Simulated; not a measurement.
# V_Ga-H in GaN (P6_3mc), charge −2

One charge state (−2) of a complex in GaN (P6_3mc), run in a cell of 72 host atoms with 1 Ga taken out and 1 H put in.

Main program and level: unnamed code; plane-wave PAW DFT, r2SCAN; relaxation and single points of a defect supercell at fixed charge in a uniform background.

### Step 1. Set-up

The cell holds 72 atoms: 35 Ga, 36 N and 1 H. Its edges and angles: a = 9.550 Å, b = 9.550 Å, c = 10.368 Å, α = 90.0°, β = 90.0°, γ = 120.0°. It derives from GaN (space group P6_3mc). Nearest the centre at fractional (0.444, 0.556, 0.500): H72 at 0.92 Å, N11 at 1.95 Å, N42 at 1.95 Å, N34 at 1.95 Å, N39 at 1.95 Å, Ga44 at 3.18 Å, Ga40 at 3.18 Å, Ga13 at 3.18 Å. The cell carries charge −2.

As a file:

```xyz
72
Lattice="9.5498 0.0000 0.0000 -4.7749 8.2704 0.0000 0.0000 0.0000 10.3677" Properties=species:S:1:pos:R:3 pbc="T T T"
Ga    1.5916    0.9189    2.5873
Ga    0.0000    1.8379    5.1792
N     1.5916    0.9189    4.5405
N     0.0000    1.8379    1.9486
Ga    1.5916    0.9189    7.7711
Ga    0.0000    1.8379   10.3630
N     1.5916    0.9189    9.7243
N     0.0000    1.8379    7.1324
Ga    0.0000    3.6757    2.5873
Ga   -1.5916    4.5947    5.1792
N     0.0000    3.6757    4.5405
N    -1.5916    4.5947    1.9486
Ga    0.0000    3.6757    7.7711
Ga   -1.5916    4.5947   10.3630
N     0.0000    3.6757    9.7243
N    -1.5916    4.5947    7.1324
Ga   -1.5916    6.4325    2.5873
Ga   -3.1833    7.3515    5.1792
N    -1.5916    6.4325    4.5405
N    -3.1833    7.3515    1.9486
Ga   -1.5916    6.4325    7.7711
Ga   -3.1833    7.3515   10.3630
N    -1.5916    6.4325    9.7243
N    -3.1833    7.3515    7.1324
Ga    4.7749    0.9189    2.5873
Ga    3.1833    1.8379    5.1792
N     4.7749    0.9189    4.5405
N     3.1833    1.8379    1.9486
Ga    4.7749    0.9189    7.7711
Ga    3.1833    1.8379   10.3630
N     4.7749    0.9189    9.7243
N     3.1833    1.8379    7.1324
Ga    3.1833    3.6757    2.5873
N     3.1833    3.6757    4.5405
N     1.5916    4.5947    1.9486
Ga    3.1833    3.6757    7.7711
Ga    1.5916    4.5947   10.3630
N     3.1833    3.6757    9.7243
N     1.5916    4.5947    7.1324
Ga    1.5916    6.4325    2.5873
Ga    0.0000    7.3515    5.1792
N     1.5916    6.4325    4.5405
N     0.0000    7.3515    1.9486
Ga    1.5916    6.4325    7.7711
Ga    0.0000    7.3515   10.3630
N     1.5916    6.4325    9.7243
N     0.0000    7.3515    7.1324
Ga    7.9582    0.9189    2.5873
Ga    6.3665    1.8379    5.1792
N     7.9582    0.9189    4.5405
N     6.3665    1.8379    1.9486
Ga    7.9582    0.9189    7.7711
Ga    6.3665    1.8379   10.3630
N     7.9582    0.9189    9.7243
N     6.3665    1.8379    7.1324
Ga    6.3665    3.6757    2.5873
Ga    4.7749    4.5947    5.1792
N     6.3665    3.6757    4.5405
N     4.7749    4.5947    1.9486
Ga    6.3665    3.6757    7.7711
Ga    4.7749    4.5947   10.3630
N     6.3665    3.6757    9.7243
N     4.7749    4.5947    7.1324
Ga    4.7749    6.4325    2.5873
Ga    3.1833    7.3515    5.1792
N     4.7749    6.4325    4.5405
N     3.1833    7.3515    1.9486
Ga    4.7749    6.4325    7.7711
Ga    3.1833    7.3515   10.3630
N     4.7749    6.4325    9.7243
N     3.1833    7.3515    7.1324
H     1.5916    5.4613    4.8780
```

Screening for the image-charge correction: ε∞ = (5.83, 5.83, 6.02), ε0 = (10.10, 10.10, 11.19), computed on the host (DFPT, PBEsol, on the r2SCAN cell), and a cell off the functional's own equilibrium shifts the ionic part.

The cell's shortest repeat is 9.5 Å.

### Step 2. Geometry, r2SCAN

Each atom starts 0.05 Å or so off its site in a random direction: a symmetric start keeps its symmetry, and would miss off-centre moves and Jahn–Teller distortions. Forces are taken at one point at (¼, ¼, ¼). The cell holds 2 electrons more than the neutral one, with a uniform background that keeps it neutral on the whole.

Contents of qm2.relax/input.yaml:

```yaml
crystal:
  lattice:
    - [3.18327254, 0.0, 0.0]
    - [-1.59163627, 2.75679489, 0.0]
    - [0.0, 0.0, 5.18383161]
  atoms:
    - { symbol: Ga, position: [0.66666667, 0.33333333, 0.49910624] }
    - { symbol: Ga, position: [0.33333333, 0.66666667, 0.99910624] }
    - { symbol: "N", position: [0.66666667, 0.33333333, 0.87589376] }
    - { symbol: "N", position: [0.33333333, 0.66666667, 0.37589376] }
  supercell: [3, 3, 2]
  defects:
    - { vacancy: 33 }
    - { interstitial: { symbol: H, position: [0.496837, 0.660341, 0.470503] } }
total_charge: -2
basis:
  ecutwfc: 500
  xc_grid: 2
hamiltonian:
  xc: r2scan
  pseudopotentials: { kind: paw, paw: { folder: soft_1 } }
kpoints:
  mp_grid: { grid: [1, 1, 1], shift: [0.25, 0.25, 0.25] }
scf:
  occupations: { method: fixed }
  max_iter: 80
output:
  forces: true
  charged_corrections:
    epsilon: [5.83, 5.83, 6.02]
    static_epsilon: [10.1, 10.1, 11.19]
    defect_position: [0.444444, 0.555556, 0.499553]
relax:
  f_tol: 0.02
  max_steps: 80
  random_displacement: { amplitude: 0.05, seed: 827 }
checkpoint:
  write: "../qm2.relax.run"
  compress: false
  write_wavefunctions: true
  write_every: 100000
```

Started as:

```console
$ dft run input.yaml --threads 4 --pin off --max-ram 15073MiB --backend cpu --events-out ev --progress --plain --runs-dir out
```

Numbers of over 12 decimals in the logs are rounded to 6 here.

The log of the run:

```text
[... repeated set-up lines and file paths are left out, and long positions are rounded to six places ...]
Engine: dft, aarch64-unknown-linux-gnu
Pseudopotentials: kind: paw
Pseudopotential: Ga, paw, valence charge 13, recommended cutoff 500 eV (meta_gga), soft_1/Ga.paw
Pseudopotential: N, paw, valence charge 5, recommended cutoff 500 eV (meta_gga), soft_1/N.paw
Pseudopotential: H, paw, valence charge 1, recommended cutoff 500 eV (meta_gga), soft_1/H.paw
Functional definition: r2SCAN
  parameter k0 = 0.174
  parameter k1 = 0.065
  parameter a1 = 4.9479
  exchange = r2scan_x(k0 = k0, k1 = k1, a1 = a1)
  correlation = r2scan_c
Crystal: 72 atoms, lattice volume = 818.845 Å³
Basis set: ecut = 500 eV, 20899 PW (Γ), exchange–correlation on 144×144×160 points (8 copies of the dense FFT grid, shifted against one another)
Bands: 391, of which v1, the nominal top of the filled ones, is band 319 counted from 1 (318 counted from 0)
Symmetry: 1 space group operations
k-points: 1
Non-local potential: Ga, projectors of the file, l = 0: 2, l = 1: 2, l = 2: 3, l = 3: 1
Non-local potential: N, projectors of the file, l = 0: 2, l = 1: 2, l = 2: 1
Non-local potential: H, projectors of the file, l = 0: 2, l = 1: 1
PAW form: soft (Blöchl's): semilocal exchange-correlation on the pseudo side does not see the compensation charge
PAW frozen core: Ga, regenerated for the run's functional (the file was generated under x = pbe(κ = 0.804, μ = 0.219515), c = pbe(β = 0.066725))
PAW frozen core: N, regenerated for the run's functional (the file was generated under x = pbe(κ = 0.804, μ = 0.219515), c = pbe(β = 0.066725))
PAW one-centre angular grid: Ga, 590 points (default); XC on 160 Gauss nodes
PAW one-centre angular grid: N, 302 points (default); XC on 160 Gauss nodes
PAW one-centre angular grid: H, 302 points (default); XC on 160 Gauss nodes
Initial density: superposition of atomic densities (chi_scale 0.1, normalization cell, long waves kept (reshape's long-wave potential 0.23 eV rms))
Initial wavefunctions: pseudopotential atomic-orbital guess
Functional: x = r2scan, c = r2scan; τ floored in thin density (d = 2e-4 eV/Å³)
SCF iter   1: F=—  HF=-146563.497492 eV  |F-HF|=—  |Δ(HF+E_count)|=         —  Δρ=1.07e-1  dr2=8.29e1  dr2_τ=1.04e1  ethr=3.10e-3  ⟨swp⟩=4.0  Hψ=1018  notcnv=0  defer=68
preconditioner: auto → Resta (q_TF=auto, 2.617 Å⁻¹)  ε∞=4.5  [insulator: Δε(μ)=3.197 eV  Ē_g=17.631 eV  n_scr=236 (ndim 8)  ℏωp=32.8 eV  f_vac=0.000  ε∞_Penn≈4.5]
SCF iter   2: F=—  HF=-146548.127972 eV  |F-HF|=—  |Δ(HF+E_count)|=    1.54e1  Δρ=4.88e-2  dr2=1.10e1  dr2_τ=1.33e0  ethr=3.10e-3  ⟨swp⟩=3.0  Hψ=753  notcnv=0  defer=70
SCF iter   3: F=—  HF=-146550.013226 eV  |F-HF|=—  |Δ(HF+E_count)|=    1.89e0  Δρ=1.77e-2  dr2=1.91e0  dr2_τ=1.34e-1  ethr=1.73e-3  ⟨swp⟩=2.0  Hψ=429  notcnv=0  defer=69
SCF iter   4: F=—  HF=-146550.031036 eV  |F-HF|=—  |Δ(HF+E_count)|=   1.78e-2  Δρ=3.81e-3  dr2=1.26e-1  dr2_τ=1.37e-2  ethr=2.99e-4  ⟨swp⟩=2.0  Hψ=613  notcnv=0  defer=70
SCF iter   5: F=—  HF=-146550.016464 eV  |F-HF|=—  |Δ(HF+E_count)|=   1.46e-2  Δρ=2.24e-3  dr2=2.43e-2  dr2_τ=1.41e-3  ethr=1.98e-5  ⟨swp⟩=2.0  Hψ=743  notcnv=0  defer=70
SCF iter   6: F=—  HF=-146550.023714 eV  |F-HF|=—  |Δ(HF+E_count)|=   7.25e-3  Δρ=5.82e-4  dr2=2.92e-3  dr2_τ=1.21e-4  ethr=3.81e-6  ⟨swp⟩=2.0  Hψ=642  notcnv=0  defer=70
SCF iter   7: F=—  HF=-146550.024415 eV  |F-HF|=—  |Δ(HF+E_count)|=   7.01e-4  Δρ=1.86e-4  dr2=2.69e-4  dr2_τ=3.10e-5  ethr=4.58e-7  ⟨swp⟩=2.0  Hψ=644  notcnv=0  defer=70
SCF iter   8: F=—  HF=-146550.024368 eV  |F-HF|=—  |Δ(HF+E_count)|=   4.65e-5  Δρ=5.74e-5  dr2=2.10e-5  dr2_τ=1.32e-6  ethr=4.21e-8  ⟨swp⟩=2.0  Hψ=643  notcnv=0  defer=70
SCF iter   9: F=-146550.024374 eV  HF=-146550.024381 eV  |F-HF|=6.98e-6  |Δ(HF+E_count)|=   1.29e-5  Δρ=3.10e-5  dr2=7.13e-6  dr2_τ=9.83e-7  ethr=1.57e-9  ⟨swp⟩=4.0  Hψ=1351  notcnv=0
SCF 1 converged in 9 iterations: F = -146550.024374 eV  dr2 = 7.13e-6
  greatest PAW one-centre occupation: 0.995 electrons in one spin orbital (limit 2), on the Ga atom at site 35 (counted from 0), in its partial waves of l = 2
relax step   1: F+E_penalty+E_count = -146550.02437435 eV  Δ(F+E_penalty+E_count) = +0.000e0 eV  max|allowed force component| = 2.745e0 eV/Å  Δτ_max = 0.0000 Å  (9 SCF iters, dr2 threshold 1.00e-5 eV, accepted)
[... the SCF cycles and remarks between the steps are left out from here to the last step ...]
relax step   2: F+E_penalty+E_count = -146552.00491343 eV  Δ(F+E_penalty+E_count) = -1.981e0 eV  max|allowed force component| = 1.012e0 eV/Å  Δτ_max = 0.0885 Å  (6 SCF iters, dr2 threshold 1.00e-4 eV, accepted)
relax step   3: F+E_penalty+E_count = -146552.45114846 eV  Δ(F+E_penalty+E_count) = -4.462e-1 eV  max|allowed force component| = 8.968e-1 eV/Å  Δτ_max = 0.2000 Å  (6 SCF iters, dr2 threshold 6.40e-5 eV, accepted)
relax step   4: F+E_penalty+E_count = -146552.52820103 eV  Δ(F+E_penalty+E_count) = -7.705e-2 eV  max|allowed force component| = 1.710e-1 eV/Å  Δτ_max = 0.1693 Å  (5 SCF iters, dr2 threshold 1.00e-4 eV, accepted)
relax step   5: F+E_penalty+E_count = -146552.52851970 eV  Δ(F+E_penalty+E_count) = -3.187e-4 eV  max|allowed force component| = 8.875e-2 eV/Å  Δτ_max = 0.0574 Å  (6 SCF iters, dr2 threshold 1.83e-6 eV, accepted)
relax step   6: F+E_penalty+E_count = -146552.53348036 eV  Δ(F+E_penalty+E_count) = -4.961e-3 eV  max|allowed force component| = 3.364e-2 eV/Å  Δτ_max = 0.0494 Å  (7 SCF iters, dr2 threshold 4.92e-7 eV, accepted)
SCF iter   1: F=—  HF=-146552.532677 eV  |F-HF|=—  |Δ(HF+E_count)|=         —  Δρ=5.09e-4  dr2=7.17e-4  dr2_τ=2.21e-3  ethr=8.23e-7  ⟨swp⟩=4.0  Hψ=881  notcnv=0  defer=70
SCF iter   2: F=—  HF=-146552.533467 eV  |F-HF|=—  |Δ(HF+E_count)|=   7.89e-4  Δρ=2.69e-4  dr2=1.99e-4  dr2_τ=3.86e-6  ethr=1.12e-7  ⟨swp⟩=2.0  Hψ=745  notcnv=0  defer=68
SCF iter   3: F=—  HF=-146552.533508 eV  |F-HF|=—  |Δ(HF+E_count)|=   4.12e-5  Δρ=3.92e-5  dr2=1.10e-5  dr2_τ=1.42e-6  ethr=3.12e-8  ⟨swp⟩=2.0  Hψ=614  notcnv=0  defer=66
SCF iter   4: F=—  HF=-146552.533998 eV  |F-HF|=—  |Δ(HF+E_count)|=   4.90e-4  Δρ=2.04e-5  dr2=3.10e-6  dr2_τ=5.00e-7  ethr=1.72e-9  ⟨swp⟩=2.0  Hψ=644  notcnv=0  defer=66
SCF iter   5: F=—  HF=-146552.533998 eV  |F-HF|=—  |Δ(HF+E_count)|=   2.83e-7  Δρ=6.07e-6  dr2=2.90e-7  dr2_τ=1.36e-8  ethr=4.85e-10  ⟨swp⟩=2.0  Hψ=614  notcnv=0  defer=66
SCF iter   6: F=-146552.533998 eV  HF=-146552.533998 eV  |F-HF|=1.53e-8  |Δ(HF+E_count)|=   8.38e-8  Δρ=1.88e-6  dr2=2.27e-8  dr2_τ=2.12e-9  ethr=1.57e-11  ⟨swp⟩=4.0  Hψ=1317  notcnv=0
SCF 7 converged in 6 iterations: F = -146552.533998 eV  dr2 = 2.27e-8
relax step   7: F+E_penalty+E_count = -146552.53399768 eV  Δ(F+E_penalty+E_count) = -5.173e-4 eV  max|allowed force component| = 1.007e-2 eV/Å  Δτ_max = 0.0040 Å  (6 SCF iters, accepted)
NSCF: frozen V_eff on 1 k-points
the band table was solved once a step of the walk had ended and its energy, with any forces and stress, was formed, with the checks that follow a solve (1495 applications of the Hamiltonian). They found nothing against the state; [...]
iter 1 solved again at ethr=3.56e-12 eV; its pass at ethr=3.10e-3 eV (dr2=2.27e-8 eV) is discarded
SCF iter   1: F=—  HF=-146552.533998 eV  |F-HF|=—  |Δ(HF+E_count)|=         —  Δρ=1.88e-6  dr2=2.27e-8  dr2_τ=2.12e-9  ethr=3.56e-12  ⟨swp⟩=3.0  Hψ=1417  notcnv=0
SCF iter   2: F=-146552.533998 eV  HF=-146552.533998 eV  |F-HF|=3.99e-9  |Δ(HF+E_count)|=   1.19e-9  Δρ=8.83e-7  dr2=5.61e-9  dr2_τ=3.54e-10  ethr=3.55e-12  ⟨swp⟩=3.0  Hψ=1033  notcnv=0
SCF 8 converged in 2 iterations: F = -146552.533998 eV  dr2 = 5.61e-9
NSCF: frozen V_eff on 1 k-points
the band table was solved once a step of the walk had ended and its energy, with any forces and stress, was formed, with the checks that follow a solve (1122 applications of the Hamiltonian). They found nothing against the state; [...]
SCF converged after 2 iterations
Free energy (F): -146552.533998 eV
Harris-Foulkes:  -146552.533998 eV  (|F-HF|=3.99e-9)
Internal energy: -146552.533998 eV  (E = F + TS)
E sigma→0 (E₀):  -146552.533998 eV
Fermi energy:    9.930898 eV
--- Per-component energies (eV) ---
  E_band       = -698.555316
  E_kinetic    = 8585.218316
  E_local      = -51199.697233  (includes V_loc(G=0)·N_el)
  E_nonlocal   = -1819.057263
  E_hartree    = 32165.254134
  E_xc         = -4142.956576
  E_vxc        = -5026.227483  (∫ρ·V_xc dr)
  E_paw        = -75080.136045  (= ΣΔE_a)
  E_vpaw       = -15844.282667  (= ΣTr[D̂ρ^β])
  E_aug_tail   = 0.000827  (compensation charges beyond the density's cutoff)
  E_vtau       = 274.982265  (kinetic-family band-sum trace: ∫τ·v_τ [+ j·A + Jᵃ·Aᵃ] dr)
  E_ewald      = -55037.238537
  E_core_change = -23.921620  (= ΣΔE_core)
  E_smearing   = -0.000000  (= −TS)
  E_closure    = 0.000000  (closes the sum)
  E_deformation_potential = -35.524850  (in the stress; not in F)
  Σ components = -146552.533998   (vs F -146552.533998, Δ=0.00e0)
--- Forces (eV/Å), atoms counted from 1 ---
  atom   1  Ga    -0.00011439     0.00274812    -0.00103499
  atom   2  Ga     0.00120593     0.00417269    -0.00053715
  [... 6 atoms left out ...]
  atom   9  Ga     0.00097863     0.00024948     0.00103833
  [... 1 atom left out ...]
  atom  11  N     -0.00146406    -0.00264872    -0.00312488
  [... 1 atom left out ...]
  atom  13  Ga    -0.00232659    -0.00055325     0.00158937
  [... 19 atoms left out ...]
  atom  33  Ga     0.00094066    -0.00038498    -0.00313087
  atom  34  N     -0.00169204    -0.00024787     0.00355237
  [... 4 atoms left out ...]
  atom  39  N      0.00119453     0.00225589     0.00075305
  atom  40  Ga    -0.00019465     0.00024914    -0.00168936
  [... 1 atom left out ...]
  atom  42  N     -0.01007687    -0.00260592     0.00083701
  [... 1 atom left out ...]
  atom  44  Ga    -0.00166204    -0.00146356    -0.00061103
  [... 27 atoms left out ...]
  atom  72  H      0.00097753     0.00150763    -0.00022664
  max |Σ_I F_I| component: 2.17e-4 eV/Å
--- Charged-cell corrections in eV (Makov–Payne, q = -2.000 e, ε = [10.100, 10.100, 11.190]) ---
  F (periodic)     = -146552.533998  (uncorrected; the corrections below are reported, never added to it)
  E_corr1          = +0.839508  (monopole, q²α_M/2ε̄L, of the cell on which ε is isotropic)
  F Makov-Payne    = -146551.694490  (F + E_corr1; no measured alignment; for a localised charge, not one spread in a band: unchecked)
  no potential alignment in this run, which stands beside a crystal: run the host's input off dft write-host-input, and read the two finished runs by dft place-levels (neither reads a slab, a wire or a sheet, whose cell leaves a vacuum)
--- Band table (eV) ---
  k-point 0: bands = ["-7.5259", "-7.3654", "-7.2720", "-7.1767", [... 383 left out ...] "18.3327", "18.4404", "18.6377", "18.6912"]
--- Relaxed structure (7 steps of the walk, 7 accepted, 0 SCFs on fresh bases) ---
  F+E_penalty+E_count = -146552.53399768 eV   max|allowed force component| = 1.007e-2 eV/Å
  atoms:
    - { symbol: Ga, position: [0.222699, 0.111577, 0.249755] }
    - { symbol: Ga, position: [0.116123, 0.229772, 0.497389] }
    [... 6 atoms left out ...]
    - { symbol: Ga, position: [0.223115, 0.444440, 0.253695] }
    [... 1 atom left out ...]
    - { symbol: N, position: [0.209982, 0.439407, 0.433118] }
    [... 1 atom left out ...]
    - { symbol: Ga, position: [0.228589, 0.448098, 0.744790] }
    [... 19 atoms left out ...]
    - { symbol: Ga, position: [0.555054, 0.444333, 0.253556] }
    - { symbol: N, position: [0.561744, 0.439568, 0.433020] }
    [... 4 atoms left out ...]
    - { symbol: N, position: [0.446089, 0.558377, 0.698967] }
    - { symbol: Ga, position: [0.553483, 0.773611, 0.247142] }
    [... 1 atom left out ...]
    - { symbol: N, position: [0.556422, 0.781095, 0.435238] }
    [... 1 atom left out ...]
    - { symbol: Ga, position: [0.553576, 0.773763, 0.748808] }
    [... 27 atoms left out ...]
    - { symbol: H, position: [0.496466, 0.662599, 0.467138] }
```

Wall time 3.4 min (4 threads of Arm Neoverse V2, shared host); peak memory 2.7 GiB; 13 min of CPU time.

Step by step:

```tsv
step	energy less that of the first step (eV)	largest force component (eV/Å)
1	0.0000	2.7451
2	-1.9805	1.0119
3	-2.4268	0.8968
4	-2.5038	0.1710
5	-2.5041	0.0888
6	-2.5091	0.0336
7	-2.5096	0.0101
```

The atoms that moved most (Å, from the sites as typed, ahead of the random displacement, the mean shift of all atoms taken out):

```tsv
atom	dx	dy	dz	length
N39	0.004	0.022	0.121	0.123
N11	-0.091	-0.043	-0.044	0.110
N34	0.084	-0.041	-0.045	0.104
Ga13	0.045	0.029	-0.043	0.069
Ga26	-0.014	0.062	-0.018	0.066
Ga36	-0.039	0.028	-0.044	0.065
Ga2	0.013	0.062	-0.016	0.065
Ga57	-0.045	-0.028	-0.011	0.055
```

The largest force component ends at 0.0101 eV/Å, within the tolerance of 0.02 eV/Å. The energy fell by 2.51 eV, counted from the randomly displaced start.

The atoms nearest to the centre after the run:

```tsv
atom	distance (Å)
H72	0.947
N42	1.981
N34	2.049
N11	2.058
N39	2.068
Ga13	3.107
Ga36	3.108
Ga26	3.121
Ga2	3.123
Ga57	3.136
Ga9	3.138
Ga33	3.142
Ga10	3.145
Ga44	3.152
Ga65	3.173
Ga40	3.178
```

Neighbours of the added atoms: H72: N42 1.03, Ga40 2.46, Ga41 2.47 Å.

(Continued in part 2 of 2.)

[Logs are printed without paths, hosts, clocks, repeated set-up lines and the standing remarks that a program may print on its own settings, such as how far it seeks lower states.]

[Hosts, paths, dates, database ids (printed as entryN), source tags and the programs' standing remarks are cut or masked in the printed files.]

[A defect's name tells the site on which it was built; relaxed atoms can leave that site.]

[For some hosts the program warned that the k-mesh of the response run may be too coarse for force constants and the static dielectric constant; such warnings are not shown here.]
